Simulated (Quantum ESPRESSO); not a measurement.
**CdS (Hawleyite): converging a phonon run**

Wanted: convergence of the phonon frequencies of CdS (Hawleyite).

Method: DFT LDA, scalar-relativistic, plane waves, PseudoDojo norm-conserving pseudopotentials, in Quantum ESPRESSO 7.5.

## Step 1: The structure

It takes space group F-43m (No. 216, cubic). Conventional cell: a = 5.833 Å, b = 5.833 Å, c = 5.833 Å, α = 90.00°, β = 90.00°, γ = 90.00°. Cd has 4 S at 2.53 Å nearest. S has 4 Cd at 2.53 Å nearest. Farther neighbours and most contacts between anions are not listed.

## Step 2: A probe with smearing

A cheap run with smearing and empty bands tells whether the crystal has a gap, which decides between fixed occupations and smearing later on.

File probe.in:

```
&control
   calculation = 'scf'
   prefix = 'x'
   outdir = './tmp'
   pseudo_dir = './pseudo'
   tprnfor = .true.
   tstress = .true.
   verbosity = 'high'
/
&system
   ibrav = 2
   celldm(1) = 11.02277248
   nat = 2
   ntyp = 2
   ecutwfc = 112.0
   occupations = 'smearing'
   smearing = 'gaussian'
   degauss = 0.01
/
&electrons
   conv_thr = 1.0d-07
   mixing_beta = 0.7
   electron_maxstep = 100
/
ATOMIC_SPECIES
 Cd    112.4140  Cd.upf
 S      32.0600  S.upf
ATOMIC_POSITIONS crystal
 Cd     0.000000000   0.000000000   0.000000000
 S      0.250000000   0.250000000   0.250000000
K_POINTS automatic
 6 6 6 0 0 0
```

Run with:

```
$ OMP_NUM_THREADS=1 mpirun -n 8 pw.x -nk 8 -in probe.in > probe.out
```

Output:

```text
[banners, grids, parts of the stress and lines that vanish by symmetry left out]
Program PWSCF v.7.5
     bravais-lattice index     =            2
     lattice parameter (alat)  =      11.0228  a.u.
[...]
kinetic-energy cutoff     =     112.0000  Ry
     charge density cutoff     =     448.0000  Ry
     scf convergence threshold =      1.0E-07
[...]
Exchange-correlation= SLA  PW   NOGX NOGC
                           (   1   4   0   0   0   0   0)
[...]
24 Sym. Ops. (no inversion) found
[...]
(     0          1          0      )
                  (     0          0          1      )
[...]
(  0.0000000  1.0000000  0.0000000 )
                  (  0.0000000  0.0000000  1.0000000 )
[...]
(     1          0         -1      )
                  (     0          0         -1      )
[...]
(  0.0000000  1.0000000  0.0000000 )
[...]
(    -1          0          1      )
                  (    -1          0          0      )
[...]
(  0.0000000  0.0000000  1.0000000 )
                  (  0.0000000 -1.0000000  0.0000000 )
[...]
number of k points=    16  Gaussian smearing, width (Ry)=  0.0100
[...]
End of self-consistent calculation
[...]
the Fermi energy is     7.1471 ev
!    total energy              =    -372.77649468 Ry
[...]
convergence has been achieved in   7 iterations
[...]
atom    1 type  1   force =    -0.00000000    0.00000000    0.00000000
     atom    2 type  2   force =     0.00000000    0.00000000   -0.00000000
[...]
Total force =     0.000000     Total SCF correction =     0.000000
[...]
total   stress  (Ry/bohr**3)                   (kbar)     P=      -23.76
[...]
XML data file, charge density, pseudopotentials, collected wavefunctions

   JOB DONE.
```

It took 4.7 s on 8 MPI ranks of Arm Neoverse V2, shared host; 37 s of CPU time.

Numbers from this step:

```
volume per atom   : 24.81 Å³
pressure          : -2.376 GPa
gap on the k-mesh : 0.8604 eV
```

A gap of 0.86 eV opens on this mesh, so the crystal is taken as an insulator; the start stands at -2.4 GPa.

## Step 3: Relaxing the cell and atoms

The relaxation runs at a cutoff a fifth above that of the response, since stress converges more slowly with the basis than frequencies do. Forces and stress are brought to rest with tight thresholds.

File relax.in:

```
&control
   calculation = 'vc-relax'
   prefix = 'x'
   outdir = './tmp'
   pseudo_dir = './pseudo'
   tprnfor = .true.
   tstress = .true.
   forc_conv_thr = 2.0d-05
   etot_conv_thr = 1.0d-07
   nstep = 40
/
&system
   ibrav = 2
   celldm(1) = 11.02277248
   nat = 2
   ntyp = 2
   ecutwfc = 134
   occupations = 'fixed'
   nbnd = 15
/
&electrons
   conv_thr = 1.0d-11
   mixing_beta = 0.7
   electron_maxstep = 100
/
&ions
/
&cell
   press_conv_thr = 0.2
/
ATOMIC_SPECIES
 Cd    112.4140  Cd.upf
 S      32.0600  S.upf
ATOMIC_POSITIONS crystal
 Cd     0.000000000   0.000000000   0.000000000
 S      0.250000000   0.250000000   0.250000000
K_POINTS automatic
 8 8 8 0 0 0
```

Run with:

```
$ OMP_NUM_THREADS=1 mpirun -n 8 pw.x -nk 8 -in relax.in > relax.out
```

Output:

```text
[banners, grids, parts of the stress and lines that vanish by symmetry left out]
[banner, memory and clock lines left out]
Program PWSCF v.7.5

[...]
kinetic-energy cutoff     =     134.0000  Ry
     charge density cutoff     =     536.0000  Ry
     scf convergence threshold =      1.0E-11
[...]
energy convergence thresh.=      1.0E-07
     force convergence thresh. =      2.0E-05
     press convergence thresh. =      2.0E-01
     Exchange-correlation= SLA  PW   NOGX NOGC
                           (   1   4   0   0   0   0   0)
[...]
24 Sym. Ops. (no inversion) found
[...]
number of k points=    29
[...]
End of self-consistent calculation
[...]
highest occupied, lowest unoccupied level (ev):     6.7030    7.5651
!    total energy              =    -372.77673420 Ry
[...]
convergence has been achieved in  10 iterations
[...]
atom    1 type  1   force =     0.00000000    0.00000000    0.00000000
     atom    2 type  2   force =    -0.00000000    0.00000000   -0.00000000
     Total force =     0.000000     Total SCF correction =     0.000000
[...]
total   stress  (Ry/bohr**3)                   (kbar)     P=      -23.63
[...]
number of bfgs steps    =   0
[...]
CELL_PARAMETERS (alat= 11.02277248)
[...]
ATOMIC_POSITIONS (crystal)
Cd               0.0000000000        0.0000000000        0.0000000000
S                0.2500000000        0.2500000000        0.2500000000
[...]
New effective cutoffs (rho, wfc):  538.49  135.07
[...]
End of self-consistent calculation
[...]
highest occupied, lowest unoccupied level (ev):     6.8766    7.7643
!    total energy              =    -372.77728437 Ry
[...]
convergence has been achieved in   7 iterations
[...]
atom    1 type  1   force =    -0.00000000   -0.00000000   -0.00000000
     atom    2 type  2   force =     0.00000000    0.00000000    0.00000000
     Total force =     0.000000     Total SCF correction =     0.000000
[...]
total   stress  (Ry/bohr**3)                   (kbar)     P=      -16.57
[...]
number of bfgs steps    =   1
[...]
CELL_PARAMETERS (alat= 11.02277248)
[...]
ATOMIC_POSITIONS (crystal)
Cd              -0.0000000000       -0.0000000000        0.0000000000
S                0.2500000000        0.2500000000        0.2500000000
[...]
New effective cutoffs (rho, wfc):  545.06  136.72
[...]
End of self-consistent calculation
[...]
highest occupied, lowest unoccupied level (ev):     7.1433    8.0692
!    total energy              =    -372.77772866 Ry
[...]
convergence has been achieved in   8 iterations
[...]
atom    1 type  1   force =    -0.00000000    0.00000000    0.00000000
     atom    2 type  2   force =     0.00000000    0.00000000    0.00000000
     Total force =     0.000000     Total SCF correction =     0.000000
[...]
total   stress  (Ry/bohr**3)                   (kbar)     P=       -5.14
[...]
number of bfgs steps    =   2
[...]
CELL_PARAMETERS (alat= 11.02277248)
[...]
ATOMIC_POSITIONS (crystal)
[...]
New effective cutoffs (rho, wfc):  548.00  137.46
[...]
End of self-consistent calculation
[...]
highest occupied, lowest unoccupied level (ev):     7.2635    8.2062
!    total energy              =    -372.77777238 Ry
[...]
convergence has been achieved in   8 iterations
[...]
atom    1 type  1   force =     0.00000000    0.00000000    0.00000000
     atom    2 type  2   force =    -0.00000000   -0.00000000   -0.00000000
     Total force =     0.000000     Total SCF correction =     0.000000
[...]
total   stress  (Ry/bohr**3)                   (kbar)     P=        0.25
[...]
number of bfgs steps    =   3
[...]
CELL_PARAMETERS (alat= 11.02277248)
[...]
ATOMIC_POSITIONS (crystal)
[...]
New effective cutoffs (rho, wfc):  547.86  137.42
[...]
End of self-consistent calculation
[...]
highest occupied, lowest unoccupied level (ev):     7.2578    8.1997
!    total energy              =    -372.77777248 Ry
[...]
convergence has been achieved in   6 iterations
[...]
atom    1 type  1   force =    -0.00000000   -0.00000000    0.00000000
     atom    2 type  2   force =     0.00000000    0.00000000   -0.00000000
     Total force =     0.000000     Total SCF correction =     0.000000
[...]
total   stress  (Ry/bohr**3)                   (kbar)     P=       -0.00
[...]
number of bfgs steps    =   4
[...]
small trust_radius: resetting bfgs history
[...]
CELL_PARAMETERS (alat= 11.02277248)
[...]
ATOMIC_POSITIONS (crystal)
[...]
New effective cutoffs (rho, wfc):  547.86  137.42
[...]
End of self-consistent calculation
[...]
highest occupied, lowest unoccupied level (ev):     7.2578    8.1998
!    total energy              =    -372.77777248 Ry
[...]
convergence has been achieved in   1 iterations
[...]
atom    1 type  1   force =    -0.00000000   -0.00000000   -0.00000000
     atom    2 type  2   force =    -0.00000000   -0.00000000    0.00000000
     Total force =     0.000000     Total SCF correction =     0.000000
[...]
total   stress  (Ry/bohr**3)                   (kbar)     P=       -0.00
[...]
bfgs converged in   6 scf cycles and   5 bfgs steps
[...]
End of BFGS Geometry Optimization
     Final enthalpy           =    -372.7777724846 Ry
     File ./tmp/x.bfgs deleted, as requested
[...]
CELL_PARAMETERS (alat= 11.02277248)
[...]
ATOMIC_POSITIONS (crystal)
Cd              -0.0000000000       -0.0000000000        0.0000000000
S                0.2500000000        0.2500000000        0.2500000000
[...]
Final scf calculation at the relaxed structure.
[...]
kinetic-energy cutoff     =     134.0000  Ry
     charge density cutoff     =     536.0000  Ry
     scf convergence threshold =      1.0E-13
[...]
press convergence thresh. =      2.0E-01
     Exchange-correlation= SLA  PW   NOGX NOGC
                           (   1   4   0   0   0   0   0)
[...]
24 Sym. Ops. (no inversion) found
[...]
number of k points=    29
[...]
End of self-consistent calculation
[...]
highest occupied, lowest unoccupied level (ev):     7.2578    8.1998
!    total energy              =    -372.77776780 Ry
[...]
convergence has been achieved in  11 iterations
[...]
atom    1 type  1   force =    -0.00000000    0.00000000    0.00000000
     atom    2 type  2   force =     0.00000000    0.00000000    0.00000000
     Total force =     0.000000     Total SCF correction =     0.000000
[...]
total   stress  (Ry/bohr**3)                   (kbar)     P=        0.01
[...]
XML data file, charge density, pseudopotentials, collected wavefunctions
```

It took 48 s on 8 MPI ranks.

The steps of the relaxation:

```
step  energy less that of the first step (eV)  largest force (eV/Å)  pressure (GPa)  volume (Å³)
   1                                   0.0000                0.0000           -2.36        49.62
   2                                  -0.0075                0.0000           -1.66        49.02
   3                                  -0.0135                0.0000           -0.51        48.14
   4                                  -0.0141                0.0000            0.03        47.75
   5                                  -0.0141                0.0000            0.00        47.77
   6                                  -0.0141                0.0000            0.00        47.77
   7                                  -0.0141                0.0000            0.00        47.77
```

```
conventional cell, symmetrised  before  after  change
                         a (Å)   5.833  5.760  -1.3 %
                         b (Å)   5.833  5.760  -1.3 %
                         c (Å)   5.833  5.760  -1.3 %
              volume (Å³/atom)   24.81  23.88  -3.7 %
```

The relaxed structure:

```
CELL_PARAMETERS angstrom
-2.87982 0.00000 2.87982
0.00000 2.87982 2.87982
-2.87982 2.87982 0.00000
ATOMIC_POSITIONS crystal
Cd 0.00000 0.00000 0.00000
S 0.25000 0.25000 0.25000
```

The last row of the table of steps is pw.x's closing run on a basis chosen anew for the final cell, so its energy can jump.

Read from the output:

```
volume per atom   : 23.88 Å³
pressure          : 0.001 GPa
gap on the k-mesh : 0.9420 eV
```

The volume changes by -3.7 % from the cell with which this run began.

## Step 4: Self-consistent run for the response

The response is built on this ground state, so it is converged far tighter than an energy would need. With a gap, occupations are fixed, which also allows the response to an electric field.

File scf.in:

```
&control
   calculation = 'scf'
   prefix = 'x'
   outdir = './tmp'
   pseudo_dir = './pseudo'
   tprnfor = .true.
   tstress = .true.
/
&system
   ibrav = 2
   celldm(1) = 10.88415168
   nat = 2
   ntyp = 2
   ecutwfc = 112.0
   occupations = 'fixed'
   nbnd = 15
/
&electrons
   conv_thr = 1.0d-12
   mixing_beta = 0.7
   electron_maxstep = 100
/
ATOMIC_SPECIES
 Cd    112.4140  Cd.upf
 S      32.0600  S.upf
ATOMIC_POSITIONS crystal
 Cd     0.000000000   0.000000000   0.000000000
 S      0.250000000   0.250000000   0.250000000
K_POINTS automatic
 8 8 8 0 0 0
```

Run with:

```
$ OMP_NUM_THREADS=1 mpirun -n 8 pw.x -nk 8 -in scf.in > scf.out
```

Output:

```text
[banners, grids, parts of the stress and lines that vanish by symmetry left out]
[banner, memory and clock lines left out]
Program PWSCF v.7.5

[...]
kinetic-energy cutoff     =     112.0000  Ry
     charge density cutoff     =     448.0000  Ry
     scf convergence threshold =      1.0E-12
[...]
Exchange-correlation= SLA  PW   NOGX NOGC
                           (   1   4   0   0   0   0   0)
[...]
24 Sym. Ops. (no inversion) found
[...]
number of k points=    29
[...]
End of self-consistent calculation
[...]
highest occupied, lowest unoccupied level (ev):     7.2579    8.1998
!    total energy              =    -372.77773824 Ry
[...]
convergence has been achieved in  11 iterations
[...]
atom    1 type  1   force =    -0.00000000    0.00000000    0.00000000
     atom    2 type  2   force =     0.00000000   -0.00000000   -0.00000000
     Total force =     0.000000     Total SCF correction =     0.000000
[...]
total   stress  (Ry/bohr**3)                   (kbar)     P=        0.02
[...]
XML data file, charge density, pseudopotentials, collected wavefunctions
```

It took 9.7 s on 8 MPI ranks.

Read from the output:

```yaml
pressure: 0.002 GPa
gap_on_the_k_mesh: 0.9419 eV
```

The cell stands at 0.002 GPa, close enough for phonons.

(Continued in part 2 of 4.)

[Host names and launcher messages were left out of these logs when they were recorded.]

[Logs are printed without paths, hosts, clocks, repeated set-up lines and the standing remarks that a program may print on its own settings, such as how far it seeks lower states.]

[Hosts, paths, dates, database ids (printed as entryN), source tags and the programs' standing remarks are cut or masked in the printed files.]
